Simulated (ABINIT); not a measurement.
# Aluminum (Fm-3m): electron-phonon coupling, part 3 of 5

Wanted: the coupling constant λ of Aluminum (Fm-3m) at ambient pressure.

ABINIT 10.8.3; DFT LDA, scalar-relativistic, plane waves, PseudoDojo norm-conserving pseudopotentials.

So far. Step 3 (Relaxation): The volume changes by -5.0 % in this run and stands -5.0 % from the first cell. Step 4 (Ground state): The cell stands at -0.20 GPa: the relaxation ran with a smoothed and higher cutoff, and the difference is a stress of the finite basis. The relaxed cell has a = 3.981 Å (conventional setting).

### Step 7. Interpolated phonon bands

anaddb transforms the dynamical matrices to force constants and back along the path; points of the mesh come back as solved, but for the sum rule and, in polar crystals, the LO-TO term at Γ; the rest is interpolation.

Contents of anaddb.abi:

```
ddb_filepath "all_DDB"
output_file "anaddb.abo"
outdata_prefix "anaddb"
ifcflag 1
ngqpt 4 4 4
nqshft 1
q1shft 0.0 0.0 0.0
asr 1
chneut 0
dipdip 0
dipquad 0
quadquad 0
enunit 0
eivec 0
nph1l 62
qph1l 
    0.0 0.0 0.0 1.0
    0.05 0.0 0.05 1.0
    0.1 0.0 0.1 1.0
    0.15 0.0 0.15 1.0
    0.2 0.0 0.2 1.0
    0.25 0.0 0.25 1.0
    0.3 0.0 0.3 1.0
    0.35 0.0 0.35 1.0
    0.4 0.0 0.4 1.0
    0.45 0.0 0.45 1.0
    0.5 0.0 0.5 1.0
    0.5125 0.025 0.5125 1.0
    0.525 0.05 0.525 1.0
    0.5375 0.075 0.5375 1.0
    0.55 0.1 0.55 1.0
    0.5625 0.125 0.5625 1.0
    0.575 0.15 0.575 1.0
    0.5875 0.175 0.5875 1.0
    0.6 0.2 0.6 1.0
    0.6125 0.225 0.6125 1.0
    0.625 0.25 0.625 1.0
    0.375 0.375 0.75 1.0
    0.3375 0.3375 0.675 1.0
    0.3 0.3 0.6 1.0
    0.2625 0.2625 0.525 1.0
    0.225 0.225 0.45 1.0
    0.1875 0.1875 0.375 1.0
    0.15 0.15 0.3 1.0
    0.1125 0.1125 0.225 1.0
    0.075 0.075 0.15 1.0
    0.0375 0.0375 0.075 1.0
    0.0 0.0 0.0 1.0
    0.05 0.05 0.05 1.0
    0.1 0.1 0.1 1.0
    0.15 0.15 0.15 1.0
    0.2 0.2 0.2 1.0
    0.25 0.25 0.25 1.0
    0.3 0.3 0.3 1.0
    0.35 0.35 0.35 1.0
    0.4 0.4 0.4 1.0
    0.45 0.45 0.45 1.0
    0.5 0.5 0.5 1.0
    0.5 0.475 0.525 1.0
    0.5 0.45 0.55 1.0
    0.5 0.425 0.575 1.0
    0.5 0.4 0.6 1.0
    0.5 0.375 0.625 1.0
    0.5 0.35 0.65 1.0
    0.5 0.325 0.675 1.0
    0.5 0.3 0.7 1.0
    0.5 0.275 0.725 1.0
    0.5 0.25 0.75 1.0
    0.5 0.225 0.725 1.0
    0.5 0.2 0.7 1.0
    0.5 0.175 0.675 1.0
    0.5 0.15 0.65 1.0
    0.5 0.125 0.625 1.0
    0.5 0.1 0.6 1.0
    0.5 0.075 0.575 1.0
    0.5 0.05 0.55 1.0
    0.5 0.025 0.525 1.0
    0.5 0.0 0.5 1.0
```

Contents of mrgddb.in:

```
all_DDB
merged
8
dfpt_gammao_DDB
dfpt_qo_DS1_DDB
dfpt_qo_DS2_DDB
dfpt_qo_DS3_DDB
dfpt_qo_DS4_DDB
dfpt_qo_DS5_DDB
dfpt_qo_DS6_DDB
dfpt_qo_DS7_DDB
```

Launch:

```bash
$ mrgddb < mrgddb.in > mrgddb.log
$ OMP_NUM_THREADS=1 anaddb anaddb.abi > anaddb.log
```

Numbers of over 12 decimals in the logs are rounded to 6 here.

anaddb.abo, the main output file:

```text
[banners, grids, parts of the stress and lines that vanish by symmetry left out]
-outvars_anaddb: echo values of input variables ----------------------

 Flags :
[...]
Phonon wavevector (reduced coordinates) :  0.00000  0.00000  0.00000
 Phonon energies in Hartree :
[...]
Phonon frequencies in cm-1    :
-  0.000000E+00  0.000000E+00  0.000000E+00
[...]
Phonon wavevector (reduced coordinates) :  0.05000  0.00000  0.05000
 Phonon energies in Hartree :
[...]
Phonon frequencies in cm-1    :
-  3.488466E+01  3.488466E+01  5.439169E+01
[...]
Phonon wavevector (reduced coordinates) :  0.10000  0.00000  0.10000
 Phonon energies in Hartree :
[...]
Phonon frequencies in cm-1    :
-  6.708056E+01  6.708056E+01  1.056255E+02
[...]
Phonon wavevector (reduced coordinates) :  0.15000  0.00000  0.15000
 Phonon energies in Hartree :
[...]
Phonon frequencies in cm-1    :
-  9.522347E+01  9.522347E+01  1.519109E+02
[...]
Phonon wavevector (reduced coordinates) :  0.20000  0.00000  0.20000
 Phonon energies in Hartree :
[...]
Phonon frequencies in cm-1    :
-  1.196510E+02  1.196510E+02  1.932713E+02
  Phonon wavevector (reduced coordinates) :  0.25000  0.00000  0.25000
 Phonon energies in Hartree :
[...]
Phonon frequencies in cm-1    :
-  1.414840E+02  1.414840E+02  2.307170E+02
  Phonon wavevector (reduced coordinates) :  0.30000  0.00000  0.30000
 Phonon energies in Hartree :
[...]
Phonon frequencies in cm-1    :
-  1.612008E+02  1.612008E+02  2.647721E+02
  Phonon wavevector (reduced coordinates) :  0.35000  0.00000  0.35000
 Phonon energies in Hartree :
[...]
Phonon frequencies in cm-1    :
-  1.780810E+02  1.780810E+02  2.945717E+02
  Phonon wavevector (reduced coordinates) :  0.40000  0.00000  0.40000
 Phonon energies in Hartree :
[...]
Phonon frequencies in cm-1    :
-  1.908719E+02  1.908719E+02  3.181335E+02
  Phonon wavevector (reduced coordinates) :  0.45000  0.00000  0.45000
 Phonon energies in Hartree :
[...]
Phonon frequencies in cm-1    :
-  1.987005E+02  1.987005E+02  3.332975E+02
  Phonon wavevector (reduced coordinates) :  0.50000  0.00000  0.50000
 Phonon energies in Hartree :
[...]
Phonon frequencies in cm-1    :
-  2.013104E+02  2.013104E+02  3.385313E+02
  Phonon wavevector (reduced coordinates) :  0.51250  0.02500  0.51250
 Phonon energies in Hartree :
[...]
Phonon frequencies in cm-1    :
-  2.011809E+02  2.023782E+02  3.381213E+02
  Phonon wavevector (reduced coordinates) :  0.52500  0.05000  0.52500
 Phonon energies in Hartree :
[...]
Phonon frequencies in cm-1    :
-  2.007951E+02  2.055035E+02  3.368948E+02
  Phonon wavevector (reduced coordinates) :  0.53750  0.07500  0.53750
 Phonon energies in Hartree :
[...]
Phonon frequencies in cm-1    :
-  2.001605E+02  2.104652E+02  3.348623E+02
[...]
Phonon wavevector (reduced coordinates) :  0.50000  0.17500  0.67500
 Phonon energies in Hartree :
[...]
Phonon frequencies in cm-1    :
-  2.180231E+02  2.459909E+02  3.029982E+02
  Phonon wavevector (reduced coordinates) :  0.50000  0.15000  0.65000
 Phonon energies in Hartree :
[...]
Phonon frequencies in cm-1    :
-  2.154524E+02  2.366376E+02  3.115246E+02
  Phonon wavevector (reduced coordinates) :  0.50000  0.12500  0.62500
 Phonon energies in Hartree :
[...]
Phonon frequencies in cm-1    :
-  2.124304E+02  2.276428E+02  3.192371E+02
  Phonon wavevector (reduced coordinates) :  0.50000  0.10000  0.60000
 Phonon energies in Hartree :
[...]
Phonon frequencies in cm-1    :
-  2.092197E+02  2.192953E+02  3.258992E+02
  Phonon wavevector (reduced coordinates) :  0.50000  0.07500  0.57500
 Phonon energies in Hartree :
[...]
Phonon frequencies in cm-1    :
-  2.061540E+02  2.120069E+02  3.313023E+02
  Phonon wavevector (reduced coordinates) :  0.50000  0.05000  0.55000
 Phonon energies in Hartree :
[...]
Phonon frequencies in cm-1    :
-  2.036018E+02  2.062732E+02  3.352796E+02
  Phonon wavevector (reduced coordinates) :  0.50000  0.02500  0.52500
 Phonon energies in Hartree :
[...]
Phonon frequencies in cm-1    :
-  2.019056E+02  2.025853E+02  3.377126E+02
  Phonon wavevector (reduced coordinates) :  0.50000  0.00000  0.50000
 Phonon energies in Hartree :
[...]
Phonon frequencies in cm-1    :
-  2.013104E+02  2.013104E+02  3.385313E+02
-
```

The job ended after 0.72 s (1 thread of Intel Xeon Platinum 8259CL at 2.50GHz (Skylake/Cascade Lake), shared host).

This step gave:

| Item | Value |
| --- | --- |
| lowest frequency on the path | 0 cm⁻¹ |

Anaddb. The phonon branches at the labelled points (cm⁻¹):

```tsv
point	branch 1	branch 2	branch 3
Γ	0	0	0
halfway	142	142	231
X	201	201	338
halfway	198	224	328
U	190	266	300
jump to K	190	266	300
halfway	132	167	249
Γ	0	0	0
halfway	115	115	232
L	145	145	320
halfway	178	222	308
W	222	275	275
halfway	212	228	319
X	201	201	338
```

The phonon branches as a text plot (rows in cm⁻¹):

```
    331 |           ****                                      ***
    317 |         **    *                       ******       *
    303 |                **                    *      **    *
    289 |        *         ****               *         *  *
    275 |                  *   *                         **
    261 |       *        **                  *          *  *
    247 |               *   *   *                           *
    233 |      *                            *          *     *
    219 |              *     **  *                    *  ******
    205 |           ****                             *  *     ***
    190 |    **   **    ***    *           *           *
    176 |        *         **     **                * *
    162 |       *            ** *                  ***
    148 |   *  *               *          *    *****
    134 |                       **           **
    120 |    **                     *       *
    106 |  *                     ***     *
     92 |   *                     **       *
     78 |                           *     *
     63 |  *                        **
     49 | *                             **
     35 | *                          *
     21 |                               *
      7 |*                            **
         Γ           X  U|K            Γ         L        W     X
```

All branches are real along the path.

### Step 8. Sums over the zone

Sums over the zone need many more wavevectors than were solved, so the interpolation is sampled on a dense mesh.

Contents of anaddb.abi:

```
ddb_filepath "all_DDB"
output_file "anaddb.abo"
outdata_prefix "anaddb"
ifcflag 1
ngqpt 4 4 4
nqshft 1
q1shft 0.0 0.0 0.0
asr 1
chneut 0
dipdip 0
dipquad 0
quadquad 0
prtdos 2
ng2qpt 20 20 20
dosdeltae 4.5563e-06
ntemper 11
temperinc 100.0
tempermin 0.0
```

Launch:

```bash
$ OMP_NUM_THREADS=1 anaddb anaddb.abi > anaddb.log
```

anaddb.abo, the main output file:

```text
[banners, grids, parts of the stress and lines that vanish by symmetry left out]
-outvars_anaddb: echo values of input variables ----------------------

 Flags :
     ifcflag         1
 Miscellaneous information :
         asr         1
      chneut         0
 Interatomic Force Constants Inputs :
      dipdip         0
     dipquad         0
    quadquad         0
      ifcana         0
      ifcout         0
 Description of grid 1 :
        brav         1
       ngqpt         4         4         4
      nqshft         1
      q1shft
                     0.00000000E+00  0.00000000E+00  0.00000000E+00
 Phonon DOS information :
   dosdeltae  4.55630000E-06
    dossmear  4.55633525E-06
 Description of grid 2 (Fourier interp. or BZ sampling):
      ng2qpt        20        20        20
      ngrids         4
      q2shft         0.00000000E+00  0.00000000E+00  0.00000000E+00

================================================================================

 read the DDB information and perform some checks

  ==== Info on the Cryst% object ====
 Real(R)+Recip(G) space primitive vectors, cartesian coordinates (Bohr,Bohr^-1):
 R(1)=  0.0000000  3.7617420  3.7617420  G(1)= -0.1329171  0.1329171  0.1329171
 R(2)=  3.7617420  0.0000000  3.7617420  G(2)=  0.1329171 -0.1329171  0.1329171
 R(3)=  3.7617420  3.7617420  0.0000000  G(3)=  0.1329171  0.1329171 -0.1329171
 Unit cell volume ucvol=  1.0646259E+02 bohr^3
 Angles (23,13,12)=  6.00000000E+01  6.00000000E+01  6.00000000E+01 degrees
 Time-reversal symmetry is present
 Reduced atomic positions [iatom, xred, symbol]:
    1)    0.0000000  0.0000000  0.0000000  Al

 DDB file with 8 blocks has been read.

================================================================================

 Calculation of the interatomic forces

       Homogeneous q point set in the B.Z.
 Grid q points  :       64
  1)   0.00000000E+00  0.00000000E+00  0.00000000E+00
  2)   2.50000000E-01  0.00000000E+00  0.00000000E+00
  3)   5.00000000E-01  0.00000000E+00  0.00000000E+00
  4)  -2.50000000E-01  0.00000000E+00  0.00000000E+00
  5)   0.00000000E+00  2.50000000E-01  0.00000000E+00
  6)   2.50000000E-01  2.50000000E-01  0.00000000E+00
  7)   5.00000000E-01  2.50000000E-01  0.00000000E+00
  8)  -2.50000000E-01  2.50000000E-01  0.00000000E+00
  9)   0.00000000E+00  5.00000000E-01  0.00000000E+00
 10)   2.50000000E-01  5.00000000E-01  0.00000000E+00
 11)   5.00000000E-01  5.00000000E-01  0.00000000E+00
 12)  -2.50000000E-01  5.00000000E-01  0.00000000E+00
 13)   0.00000000E+00 -2.50000000E-01  0.00000000E+00
 14)   2.50000000E-01 -2.50000000E-01  0.00000000E+00
[...]
58)   2.50000000E-01  5.00000000E-01 -2.50000000E-01
 59)   5.00000000E-01  5.00000000E-01 -2.50000000E-01
 60)  -2.50000000E-01  5.00000000E-01 -2.50000000E-01
 61)   0.00000000E+00 -2.50000000E-01 -2.50000000E-01
 62)   2.50000000E-01 -2.50000000E-01 -2.50000000E-01
 63)   5.00000000E-01 -2.50000000E-01 -2.50000000E-01
 64)  -2.50000000E-01 -2.50000000E-01 -2.50000000E-01

 The interatomic forces have been obtained

================================================================================

 Calculation of phonon density of states

 Average speed of sound partial sums:     0.2082589532E-02 (at units)
-                                   =           4.5561 [km/s]

 Debye frequency from partial sums:     0.1712727766E-02 (Ha)
-                                 =     0.1126920734E+02 (THz)
-Debye temperature from partial sums:     0.5408366528E+03 (K)

 Average speed of sound:     0.2279020497E-02 (at units)
-                      =           4.9858 [km/s]

 Debye frequency from DOS:     0.1874273170E-02 (Ha)
-                        =     0.1233212504E+02 (THz)
-Debye temperature from DOS:     0.5918486567E+03 (K)

-
```

The job ended after 0.97 s (1 thread).

Numbers from this step:

| Quantity | Value |
| --- | --- |
| share of modes beyond 3i cm⁻¹ on the dense interpolated mesh | 0 |
| zero-point energy per atom | 39.83 meV |
| heat capacity at 300 K | 22.73 J/(mol atoms K) |
| vibrational entropy at 300 K | 26.66 J/(mol atoms K) |

Tetrahedra. Table of phonon density of states by wavenumber; read off at these points:

```tsv
wavenumber (cm⁻¹)	phonon density of states (1/cm⁻¹/cell)
0.0	0
10.0	1.0e-5
20.0	3.0e-5
30.0	1.6e-4
40.0	2.9e-4
50.0	4.8e-4
60.0	8.2e-4
70.0	0.00112
80.0	0.00165
90.0	0.00218
100.0	0.00301
110.0	0.00387
120.0	0.00527
130.0	0.00713
140.0	0.0101
150.0	0.0170
160.0	0.0181
170.0	0.0191
180.0	0.0203
190.0	0.0209
198.0	0.0216
200.0	0.0214
210.0	0.0146
220.0	0.0102
230.0	0.0100
240.0	0.00996
250.0	0.0100
260.0	0.00951
270.0	0.00722
280.0	0.00658
290.0	0.0191
300.0	0.0265
302.0	0.0273
310.0	0.0156
320.0	0.00361
330.0	0.00202
340.0	0
```

Harmonic thermodynamic functions per atom, summed over the density of states scaled to three modes an atom; melting is ignored. Thermodynamic functions:

```tsv
T (K)	F_vib (meV/atom)	S (J/mol-atom/K)	C_V (J/mol-atom/K)
0	39.83	0	0
50	39.7	1.063	3.385
100	37.92	6.268	12.32
200	25.2	17.88	20.36
300	1.89	26.66	22.73
400	-29.35	33.34	23.66
500	-66.76	38.68	24.11
600	-109.2	43.1	24.36
700	-155.9	46.86	24.51
800	-206.2	50.14	24.61
900	-259.7	53.05	24.68
1000	-316	55.65	24.73
```

At 300 K the heat capacity has reached 91 % of the Dulong-Petit value.

### Step 9. Levels on a dense mesh

The coupling is a sum over pairs of states at the Fermi level and needs a much denser mesh than the density does.

Contents of nscf.abi:

```
# bands on a dense mesh
iscf -2
getden_filepath "gso_DEN"
tolwfr 1.0d-16
nbdbuf 2
prtwf 1

# basis, mesh and filling
ecut 16.0
ngkpt 24 24 24
nshiftk 1
shiftk 0.0 0.0 0.0
istwfk *1
occopt 7
tsmear 0.01
nband 6
nstep 100
diemac 1000000.0
prtebands 0
prtgsr 0

# cell and atoms
acell 5.319906565 5.319906565 5.319906565
rprim 
    0.0 0.7071067812 0.7071067812
    0.7071067812 0.0 0.7071067812
    0.7071067812 0.7071067812 0.0
ntypat 1
znucl 13
natom 1
typat 1
xred 
    0.0 0.0 0.0
pp_dirpath "./pseudo"
pseudos "Al.upf"
```

Launch:

```bash
$ OMP_NUM_THREADS=1 mpirun -n 2 abinit nscf.abi > nscf.log
```

nscf.abo, the main output file:

```text
[banners, grids, parts of the stress and lines that vanish by symmetry left out]
- input  file    -> nscf.abi
- output file    -> nscf.abo
- root for input  files -> nscfi
[...]
Symmetries : space group Fm -3 m (#225); Bravais cF (face-center cubic)
[...]
mpw =         335          nfft =        8000          nkpt =         413
[...]
== DATASET  1 ==================================================================
[...]
cutoff_energies: {ecut:  16.0, pawecutdg:  -1.0, }
[...]
-outvars: echo values of variables after computation
            acell      5.3199065650E+00  5.3199065650E+00  5.3199065650E+00 Bohr
================================================================================
```

It took 14 s on 2 MPI ranks; 27 s of CPU time.

(Part 3 of 5 ends here.)

[Host names and launcher messages were left out of these logs when they were recorded.]

[Logs are printed without paths, hosts, clocks, repeated set-up lines and the standing remarks that a program may print on its own settings, such as how far it seeks lower states.]

[Hosts, paths, dates, database ids (printed as entryN), source tags and the programs' standing remarks are cut or masked in the printed files.]
